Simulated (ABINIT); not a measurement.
A series of runs on SnO2 (Imma).

The structure is orthorhombic, space group Imma (No. 74). The conventional cell has a = 6.498 Å, b = 6.829 Å, c = 6.828 Å, α = 90.00°, β = 90.00°, γ = 90.00°. Sn has 6 O at 2.09 to 2.10 Å nearest. Nearest to Sn lie 6 O at 2.09 Å. O has 3 Sn at 2.09 to 2.10 Å nearest. Nearest to O lie 3 Sn at 2.09 Å. Farther neighbours and most contacts between anions are not listed.

```xyz
12
Lattice="-3.2489 3.4145 3.4140 3.2489 -3.4145 3.4140 3.2489 3.4145 -3.4140" Properties=species:S:1:pos:R:3 pbc="T T T"
Sn    0.0000    5.1217    1.6824
Sn    3.2489   -1.7072    1.7316
Sn    1.6244    1.7072    1.7070
Sn   -1.6244    1.7072    1.7070
O     1.6421    1.7072   -0.3858
O     3.2489    3.0287    1.7347
O     4.8557    1.7072   -0.3858
O     3.2489    0.3858    1.7347
O     0.0000    3.0287    1.6793
O     0.0000    0.3858    1.6793
O    -1.6068    1.7072    3.7998
O     1.6068    1.7072    3.7998
```

The cell and positions are those that the Materials Project relaxed with its own functionals (PBE, PBE+U or r2SCAN), kept fixed. This is not the form that SnO2 usually takes at ambient conditions.

G0W0 on LDA (2×2×2 mesh, Godby-Needs plasmon pole), bands and screening cutoff raised together. Program: ABINIT 10.8.3.

```csv
run,1000 / bands,G0W0 gap (eV)
"420 bands, screening to 149.7 eV",2.381,1.944
"310 bands, screening to 116.7 eV",3.226,1.915
"231 bands, screening to 89.8 eV",4.329,1.919
"137 bands, screening to 50.9 eV",7.299,2.122
"112 bands, screening to 37.6 eV",8.929,2.447
```

**Question.** Fit the values against 1000 / bands by a straight line and predict the withheld run, 174 bands, screening to 67.5 eV (1000 / bands = 5.747). How good is the prediction?

Least squares: the means are x = 5.233 and y = 2.069 eV; Σ(x − x̄)(y − ȳ) = 2.308 and Σ(x − x̄)² = 30.91, so the slope is 0.07466.

G0W0: 1.679 +0.0747 x eV, with an r.m.s. residual of 0.084 eV. It predicts 2.108 eV; the run gave 1.956 eV, a miss of −0.152 eV, 29 % of the range of the series. The form is too simple for this series: the cheapest rung is not yet where the law holds.

With all rows in place the slope between neighbours lies between -0.03433 and +0.1995, so the series is no line and its intercept is not to be trusted.

Limits: not at the basis limit; no spin-orbit coupling; coarse k mesh.

Measured cost of this study's runs, whether or not they are used above (ABINIT, LDA, SnO2, 12 atoms, cutoff 42 Ha), on shared hosts:

| run | k-mesh | bands | screening cutoff | frequencies | hardware | wall time |
| --- | --- | --- | --- | --- | --- | --- |
| SCF | 4×4×4 | – | – | – | 8 MPI ranks of AMD EPYC 9B45 (Zen 5) | 2.4 min |
| states at fixed density | 2×2×2 | 462 | – | – | 5 MPI ranks of AMD EPYC 9B45 (Zen 5) | 5.9 min |
| screening | 2×2×2 | 112 | 1.4 Ha | plasmon pole | 8 MPI ranks of AMD EPYC 9B45 (Zen 5) | 35 s |
| G0W0 self-energy | 2×2×2 | 112 | 1.4 Ha | plasmon pole | 8 MPI ranks of AMD EPYC 9B45 (Zen 5) | 5.9 s |
| screening | 2×2×2 | 137 | 1.9 Ha | plasmon pole | 8 MPI ranks of AMD EPYC 9B45 (Zen 5) | 51 s |
| G0W0 self-energy | 2×2×2 | 137 | 1.9 Ha | plasmon pole | 8 MPI ranks of AMD EPYC 9B45 (Zen 5) | 7.1 s |
| screening | 2×2×2 | 174 | 2.5 Ha | plasmon pole | 8 MPI ranks of AMD EPYC 9B45 (Zen 5) | 77 s |
| G0W0 self-energy | 2×2×2 | 174 | 2.5 Ha | plasmon pole | 8 MPI ranks of AMD EPYC 9B45 (Zen 5) | 9.3 s |
| screening | 2×2×2 | 231 | 3.3 Ha | plasmon pole | 8 MPI ranks of AMD EPYC 9B45 (Zen 5) | 2 min |
| G0W0 self-energy | 2×2×2 | 231 | 3.3 Ha | plasmon pole | 8 MPI ranks of AMD EPYC 9B45 (Zen 5) | 17 s |
| screening | 2×2×2 | 310 | 4.3 Ha | plasmon pole | 8 MPI ranks of AMD EPYC 9B45 (Zen 5) | 3 min |
| G0W0 self-energy | 2×2×2 | 310 | 4.3 Ha | plasmon pole | 8 MPI ranks of AMD EPYC 9B45 (Zen 5) | 32 s |
| screening | 2×2×2 | 420 | 5.5 Ha | plasmon pole | 8 MPI ranks of AMD EPYC 9B45 (Zen 5) | 5.1 min |
| G0W0 self-energy | 2×2×2 | 420 | 5.5 Ha | plasmon pole | 8 MPI ranks of AMD EPYC 9B45 (Zen 5) | 79 s |

Each time is that of one step. Some steps read the files of earlier runs, which need not all be listed here.

[Paths, hosts, dates, memory and timing lines, banners, echoed tables and standing remarks are left out of the program output.]

[Logs are printed without paths, hosts, clocks, repeated set-up lines and the standing remarks that a program may print on its own settings, such as how far it seeks lower states.]

[Runs of the session that timed out or met a known fault of the program may be left out.]

[Hosts, paths, dates, database ids (printed as entryN), source tags and the programs' standing remarks are cut or masked in the printed files.]

[G0W0 gaps are taken among the corrected bands and points alone; a level outside them can change the order at an edge.]

[Where the unnamed code stands beside ABINIT at settings called matched, ABINIT's density can come from a denser mesh and the files from another edition; pairs whose starting gaps differed by over 0.03 eV were left out, so agreement reads better than it is.]
